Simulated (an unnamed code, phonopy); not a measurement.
# How NaF (Villiaumite, Fm-3m) expands on warming, part 2 of 3

Wanted: α(T), C_P(T) and B(T) of NaF (Villiaumite) in the quasi-harmonic approximation.

Experimental results on record:
- volume expansion coefficient 95.1 1e-6/K and heat capacity C_P per formula unit 46.9 J/mol/K near room temperature (given in “High-Throughput Prediction of Finite-Temperature Properties using the Quasi-Harmonic Approximation”, 2016, arXiv:1603.06924)
- volume expansion coefficient 102.6 1e-6/K near room temperature (given in “Descriptors for thermal expansion in solids”, 2017, arXiv:1701.03966)

unnamed code; DFT LDA, scalar-relativistic, plane waves, PAW (the session's first sound run).

So far, volume expansion coefficient at 300 K (× 1e-6/K): step 7 (quasi-harmonic fit by phonopy) 95.6.

## (8) The quasi-harmonic study, q-mesh 4×4×4

This step: DFT LDA, scalar-relativistic, plane waves, PAW (unnamed code).

input.yaml reads:

```yaml
crystal:
  lattice:
    - [0.0, 2.2513434897, 2.2513434897]
    - [2.2513434897, 0.0, 2.2513434897]
    - [2.2513434897, 2.2513434897, 0.0]
  atoms:
    - { symbol: Na, position: [0.0, 0.0, 0.0] }
    - { symbol: F, position: [0.5, 0.5, 0.5] }
kpoints:
  mp_grid: { grid: [12, 12, 12] }
hamiltonian:
  xc: lda
scf:
  occupations: { method: fixed }
output:
  eigenvalues: true
phonons:
  method: dfpt
  qmesh: [4, 4, 4]
  temperatures: { t_max: 800.0, t_step: 50 }
  thermal_expansion: {}
```

Run with:

```console
dft run input.yaml --threads 4 --pin off --max-ram 16384MiB --backend cpu --events-out ev --progress --plain --runs-dir out
```

The job ended after 11 min (4 threads of Arm Neoverse V2, shared host; peak memory 1.4 GiB).

Numbers from this step:

* volume expansion coefficient at 298 K: 96.33 1e-6/K
* C_P at 298 K: 23.48 J/mol-atom/K
* entropy at 298 K: 25.11 J/mol-atom/K
* isothermal bulk modulus at 298 K: 52.29 GPa
* Grüneisen parameter at 298 K: 1.593
* principal linear expansion coefficients at 298 K: 32.11, 32.11, 32.11 1e-6/K

Strained cells of the study; zero-point energy where phonons were solved; the pressures are stresses at a fixed cutoff and can carry an offset from the finite basis. Expansion cells, by row:

```
cell  |a| (Å)  |b| (Å)  |c| (Å)  V (Å³/atom)  E - E_lowest (meV/atom)  pressure, compression positive (GPa)  gap (eV)  zero-point energy (meV/atom)
   1    3.184    3.184    3.184        11.41                        0                                -0.026     6.458                             -
   2    3.209    3.209    3.209        11.69                    1.224                                -1.409     6.319                             -
   3    3.159    3.159    3.159        11.14                    1.267                                 1.521     6.602                             -
   4    3.184    3.184    3.184        11.41                        0                                -0.039     6.457                         44.59
   5      3.2      3.2      3.2        11.59                    0.498                                -0.921     6.369                         43.52
   6    3.209    3.209    3.209        11.69                    1.207                                -1.399      6.32                         42.92
   7    3.234    3.234    3.234        11.96                    4.677                                -2.614     6.187                         41.27
   8     3.26     3.26     3.26        12.25                    10.27                                -3.693     6.058                         39.66
   9    3.286    3.286    3.286        12.54                    17.84                                 -4.65     5.934                         38.07
  10    3.311    3.311    3.311        12.84                    27.27                                -5.494     5.813                         36.49
  11    3.152    3.152    3.152        11.08                    1.972                                 1.924     6.638                             -
  12    3.168    3.168    3.168        11.24                    0.478                                 0.909     6.547                             -
  13    3.338    3.338    3.338        13.15                    38.63                                -6.246     5.694                             -
```

Quasi-harmonic; a, b, c are the run's own cell vectors. Expansion, by row:

| T (K) | a (Å) | b (Å) | c (Å) | alpha (deg) | beta (deg) | gamma (deg) | cell volume (Å³/cell) | alpha_a (1e-6/K) | alpha_b (1e-6/K) | alpha_c (1e-6/K) | alpha_V (1e-6/K) | C_P (J/mol-atom/K) | C_V (J/mol-atom/K) | S (J/mol-atom/K) | B_T (GPa) | B_S (GPa) | Grueneisen | extrapolation | fit error (1e-6/K) |
| --- | --- | --- | --- | --- | --- | --- | --- | --- | --- | --- | --- | --- | --- | --- | --- | --- | --- | --- | --- |
| 0 | 3.202 | 3.202 | 3.202 | 60 | 60 | 60 | 23.2 | 0 | 0 | 0 | 0 | 0 | 0 | 0 | 58.31 | 58.31 | - | 0 | 0 |
| 50 | 3.202 | 3.202 | 3.202 | 60 | 60 | 60 | 23.21 | 2.53 | 2.53 | 2.53 | 7.6 | 2.637 | 2.635 | 0.848 | 58.25 | 58.28 | 1.174 | 0 | 0.02 |
| 100 | 3.203 | 3.203 | 3.203 | 60 | 60 | 60 | 23.23 | 13.25 | 13.25 | 13.25 | 39.75 | 11.07 | 11 | 5.26 | 57.61 | 57.95 | 1.456 | 0 | 0.05 |
| 150 | 3.206 | 3.206 | 3.206 | 60 | 60 | 60 | 23.29 | 21.48 | 21.48 | 21.48 | 64.44 | 16.94 | 16.7 | 10.97 | 56.48 | 57.31 | 1.529 | 0 | 0.05 |
| 200 | 3.21 | 3.21 | 3.21 | 60 | 60 | 60 | 23.38 | 26.45 | 26.45 | 26.45 | 79.36 | 20.25 | 19.76 | 16.34 | 55.15 | 56.51 | 1.559 | 0 | 0.02 |
| 250 | 3.214 | 3.214 | 3.214 | 60 | 60 | 60 | 23.48 | 29.73 | 29.73 | 29.73 | 89.2 | 22.22 | 21.46 | 21.09 | 53.72 | 55.61 | 1.578 | 0 | 0.07 |
| 298.1 | 3.219 | 3.219 | 3.219 | 60 | 60 | 60 | 23.58 | 32.11 | 32.11 | 32.11 | 96.33 | 23.48 | 22.45 | 25.11 | 52.29 | 54.68 | 1.593 | 0 | 0.13 |
| 300 | 3.219 | 3.219 | 3.219 | 60 | 60 | 60 | 23.59 | 32.19 | 32.19 | 32.19 | 96.57 | 23.52 | 22.48 | 25.26 | 52.24 | 54.65 | 1.594 | 0 | 0.13 |
| 350 | 3.224 | 3.224 | 3.224 | 60 | 60 | 60 | 23.7 | 34.26 | 34.26 | 34.26 | 102.8 | 24.46 | 23.12 | 28.96 | 50.69 | 53.63 | 1.608 | 0 | 0.16 |
| 400 | 3.23 | 3.23 | 3.23 | 60 | 60 | 60 | 23.83 | 36.16 | 36.16 | 36.16 | 108.5 | 25.21 | 23.55 | 32.28 | 49.1 | 52.55 | 1.623 | 0 | 0.14 |
| 450 | 3.236 | 3.236 | 3.236 | 60 | 60 | 60 | 23.96 | 38.03 | 38.03 | 38.03 | 114.1 | 25.86 | 23.86 | 35.28 | 47.44 | 51.43 | 1.637 | 0 | 0.07 |
| 500 | 3.242 | 3.242 | 3.242 | 60 | 60 | 60 | 24.1 | 39.96 | 39.96 | 39.96 | 119.9 | 26.46 | 24.07 | 38.04 | 45.73 | 50.26 | 1.653 | 0 | 0.14 |
| 550 | 3.249 | 3.249 | 3.249 | 60 | 60 | 60 | 24.25 | 42.03 | 42.03 | 42.03 | 126.1 | 27.04 | 24.24 | 40.59 | 43.95 | 49.03 | 1.67 | 0 | 0.26 |
| 600 | 3.256 | 3.256 | 3.256 | 60 | 60 | 60 | 24.41 | 44.31 | 44.31 | 44.31 | 132.9 | 27.64 | 24.36 | 42.97 | 42.08 | 47.74 | 1.688 | 0 | 0.3 |
| 650 | 3.264 | 3.264 | 3.264 | 60 | 60 | 60 | 24.58 | 46.88 | 46.88 | 46.88 | 140.6 | 28.27 | 24.45 | 45.2 | 40.12 | 46.39 | 1.708 | 0 | 0.15 |
| 700 | 3.271 | 3.271 | 3.271 | 60 | 60 | 60 | 24.76 | 49.85 | 49.85 | 49.85 | 149.6 | 28.97 | 24.53 | 47.33 | 38.06 | 44.95 | 1.729 | 0 | 0.42 |
| 750 | 3.28 | 3.28 | 3.28 | 60 | 60 | 60 | 24.95 | 53.37 | 53.37 | 53.37 | 160.1 | 29.77 | 24.59 | 49.35 | 35.86 | 43.42 | 1.754 | 0 | 0.99 |
| 800 | 3.289 | 3.289 | 3.289 | 60 | 60 | 60 | 25.16 | 57.65 | 57.65 | 57.65 | 172.9 | 30.72 | 24.64 | 51.3 | 33.52 | 41.78 | 1.782 | 0 | 0.92 |

The expansion coefficient by temperature; values in 1e-6/K:

| temperature (K) | volume | principal 1 |
| --- | --- | --- |
| 0 | 0 | 0 |
| 50 | 7.6 | 2.53 |
| 100 | 39.8 | 13.2 |
| 150 | 64.4 | 21.5 |
| 200 | 79.4 | 26.4 |
| 250 | 89.2 | 29.7 |
| 298 | 96.3 | 32.1 |
| 300 | 96.6 | 32.2 |
| 350 | 103 | 34.3 |
| 400 | 108 | 36.2 |
| 450 | 114 | 38.0 |
| 500 | 120 | 40.0 |
| 550 | 126 | 42.0 |
| 600 | 133 | 44.3 |
| 650 | 141 | 46.9 |
| 700 | 150 | 49.9 |
| 750 | 160 | 53.4 |
| 800 | 173 | 57.6 |

Changing the q-mesh (2×2×2 → 4×4×4) takes the volume expansion at 298 K from 95.6 to 96.3 × 10⁻⁶/K and B_T from 52.4 to 52.3 GPa.

## (9) Quasi-harmonic fit by phonopy

This step: DFT LDA, scalar-relativistic, plane waves, PAW (phonopy 4.10.0).

This step gave:

| Quantity | Value |
| --- | --- |
| volume expansion coefficient at 300 K | 96.32 1e-6/K |
| isothermal bulk modulus at 300 K | 52.23 GPa |
| C_P at 300 K | 23.57 J/mol-atom/K |
| Grüneisen parameter at 300 K | 1.59 |

Table of energy (each curve on its own zero) by volume; values in meV/atom:

```csv
volume (Å³/atom),static,F at 0 K,F at 300 K,F at 800 K
11.413,0,3.66,7.33,18.0
11.585,0.5,3.09,5.82,13.6
11.685,1.21,3.19,5.36,11.5
11.963,4.68,5.02,5.58,7
12.248,10.3,8.99,7.84,4.37
12.540,17.8,15.0,12.0,3.41
12.838,27.3,22.8,17.8,3.93
```

Phonopy-qha, vinet fit of F(V) at each temperature. Qha vinet, by row:

```
T (K)  fitted volume (Å³/atom)  alpha_V (1e-6/K)  B_T (GPa)  C_P (J/mol-atom/K)  Grueneisen
  100                    11.62             38.21      57.58               10.59       1.399
  150                    11.65             62.81      56.47               16.79        1.49
  200                    11.69             78.49      55.15               20.24       1.542
  250                    11.74             88.73      53.73               22.26        1.57
  300                    11.79             96.32      52.23               23.57        1.59
  350                    11.85             102.7      50.67               24.51       1.606
  400                    11.92             108.5      49.05               25.26       1.622
  450                    11.98             114.3      47.37                25.9       1.637
  500                    12.05             120.2      45.63                26.5       1.654
  550                    12.13             126.6      43.83               27.08       1.672
  600                    12.21             133.5      41.97               27.68       1.691
  650                    12.29             141.2      40.05               28.31       1.712
  700                    12.38               150      38.05               29.01       1.734
  750                    12.48               160      35.99               29.79       1.759
```

Table of volume expansion coefficient by temperature; values in 1e-6/K:

| temperature (K) | phonopy-qha, Vinet | unnamed code's own study |
| --- | --- | --- |
| 100 | 38.2 | 39.8 |
| 150 | 62.8 | 64.4 |
| 200 | 78.5 | 79.4 |
| 250 | 88.7 | 89.2 |
| 300 | 96.3 | 96.6 |
| 350 | 103 | 103 |
| 400 | 109 | 108 |
| 450 | 114 | 114 |
| 500 | 120 | 120 |
| 550 | 127 | 126 |
| 600 | 134 | 133 |
| 650 | 141 | 141 |
| 700 | 150 | 150 |
| 750 | 160 | 160 |

The fit gives a volume expansion of 96.3 × 10⁻⁶/K at 300 K, against 96.3 at 298 K from the study itself, whose static fit uses more cells.

## (10) Relaxing at another setting

The functional, the potentials or the cutoff change, so the crystal is relaxed again at the new setting.

This step: DFT PBE, scalar-relativistic, plane waves, PAW (unnamed code).

input.yaml, the sections that differ from step 8:

```yaml
hamiltonian:
  xc: pbe
output:
  forces: true
  stress: true
  eigenvalues: true
relax:
  adjacent_minimum: "off"
  f_tol: 0.001
  max_steps: 60
  cell: { stress_tol: 0.01 }
# crystal, kpoints, scf: as in step 8
# phonons: removed
```

It took 4.2 s on 4 threads; peak memory 0.28 GiB.

The steps of the relaxation:

```
step  energy less that of the first step (eV)  largest force component (eV/Å)  pressure (GPa)  volume (Å³)
   1                                   0.0000                          0.0000            7.78        22.82
   2                                  -0.0332                          0.0000            4.54        23.77
   3                                  -0.0508                          0.0000            0.35        25.23
   4                                  -0.0505                          0.0000            0.02        25.37
   5                                  -0.0505                          0.0000            0.00        25.37
  6*                                  -0.0659                          0.0000            1.11        25.37
   7                                  -0.0664                          0.0000            0.25        25.82
   8                                  -0.0661                          0.0000            0.02        25.95
   9                                  -0.0661                          0.0000            0.00        25.95
 10*                                  -0.0679                          0.0000            0.04        25.95
  11                                  -0.0678                          0.0000            0.00        25.97
 12*                                  -0.0679                          0.0000            0.00        25.97
```

Relaxation steps marked * repeat the geometry before them on a plane-wave basis chosen anew for their cell, so energy and pressure can jump there.

The run keeps the 48 symmetry operations that it works with, so distortions that break them were not tested.

| conventional cell, symmetrised | before | after | change |
| --- | --- | --- | --- |
| a (Å) | 4.503 | 4.701 | +4.4 % |
| b (Å) | 4.503 | 4.701 | +4.4 % |
| c (Å) | 4.503 | 4.701 | +4.4 % |
| volume (Å³/atom) | 11.41 | 12.99 | +13.8 % |

Final coordinates:

```cif
data_structure
_symmetry_space_group_name_H-M 'P 1'
_symmetry_Int_Tables_number 1
_cell_length_a 3.3242
_cell_length_b 3.3242
_cell_length_c 3.3242
_cell_angle_alpha 60.000
_cell_angle_beta 60.000
_cell_angle_gamma 60.000
_cell_volume 25.97
loop_
_atom_site_label
_atom_site_type_symbol
_atom_site_fract_x
_atom_site_fract_y
_atom_site_fract_z
_atom_site_occupancy
Na1 Na 0.00000 0.00000 0.00000 1
F2 F 0.50000 0.50000 0.50000 1
```

Numbers from this step:

```yaml
pressure: 0.002082 GPa
gap_on_the_k_mesh: 6.088 eV
volume_per_atom: 12.99 Å³
```

The residual pressure is 0.0021 GPa, small enough for phonons.

## (11) The quasi-harmonic study, q-mesh 4×4×4 (run 2)

The study relaxes the crystal at several strains, solves the phonons on some of them and minimises the free energy at each temperature (static energy, vibrations, the electrons in a metal, and PV under a set pressure); the q-mesh sets how far the force constants reach.

input.yaml, the sections that differ from step 10:

```yaml
crystal:
  lattice:
    - [0.0, 2.3505731552, 2.3505731552]
    - [2.3505731552, 0.0, 2.3505731552]
    - [2.3505731552, 2.3505731552, 0.0]
  atoms:
    - { symbol: Na, position: [0.0, 0.0, 0.0] }
    - { symbol: F, position: [0.5, 0.5, 0.5] }
output:
  eigenvalues: true
phonons:
  method: dfpt
  qmesh: [4, 4, 4]
  temperatures: { t_max: 800.0, t_step: 50 }
  thermal_expansion: {}
# kpoints, hamiltonian, scf: as in step 10
# relax: removed
```

Wall time 12 min (4 threads); peak memory 1.6 GiB; 48 min of CPU time.

Strained cells of the study; zero-point energy where phonons were solved; the pressures are stresses at a fixed cutoff and can carry an offset from the finite basis. Expansion cells, by row:

```csv
cell,|a| (Å),|b| (Å),|c| (Å),V (Å³/atom),E - E_lowest (meV/atom),"pressure, compression positive (GPa)",gap (eV),zero-point energy (meV/atom)
1,3.324,3.324,3.324,12.99,0,-0.005,6.088,-
2,3.351,3.351,3.351,13.3,0.999,-1.018,5.967,-
3,3.298,3.298,3.298,12.68,1.075,1.125,6.213,-
4,3.325,3.325,3.325,12.99,0.001,-0.024,6.086,39.01
5,3.341,3.341,3.341,13.19,0.414,-0.671,6.01,38.08
6,3.358,3.358,3.358,13.38,1.566,-1.258,5.937,37.19
7,3.391,3.391,3.391,13.78,6.064,-2.333,5.793,35.42
8,3.424,3.424,3.424,14.2,13.28,-3.264,5.654,33.67
9,3.458,3.458,3.458,14.62,23,-4.067,5.521,31.94
10,3.492,3.492,3.492,15.06,35.06,-4.754,5.392,30.21
11,3.292,3.292,3.292,12.61,1.639,1.406,6.243,-
12,3.308,3.308,3.308,12.8,0.398,0.667,6.163,-
13,3.52,3.52,3.52,15.42,46.4,-5.234,5.29,-
```

Changing the level of theory (LDA → PBE) takes the volume expansion at 298 K from 96.3 to 130 × 10⁻⁶/K and B_T from 52.3 to 36.5 GPa.

## (12) The series together

Times are for 4 threads of Arm Neoverse V2, shared host. The series side by side:

| no. | functional | cutoff (eV) | k-mesh | q-mesh | method | pressure (GPa) | volume expansion coefficient at 298 K (1e-6/K) | C_P at 298 K (J/mol-atom/K) | isothermal bulk modulus at 298 K (GPa) | time | memory (GiB) |
| --- | --- | --- | --- | --- | --- | --- | --- | --- | --- | --- | --- |
| 1 | lda | 487.2 | 12×12×12 | 2×2×2 | dfpt | 0 | 95.61 | 23.47 | 52.36 | 1.9 min | 0.65 |
| 2 | lda | 487.2 | 12×12×12 | 4×4×4 | dfpt | 0 | 96.33 | 23.48 | 52.29 | 11 min | 1.4 |
| 3 | pbe | 487.2 | 12×12×12 | 4×4×4 | dfpt | 0 | 129.8 | 24.53 | 36.53 | 12 min | 1.6 |

(Part 2 of 3 ends here.)

[Logs are printed without paths, hosts, clocks, repeated set-up lines and the standing remarks that a program may print on its own settings, such as how far it seeks lower states.]

[Hosts, paths, dates, database ids (printed as entryN), source tags and the programs' standing remarks are cut or masked in the printed files.]

[A step with changed settings may run another functional than the one named; its input shows which.]
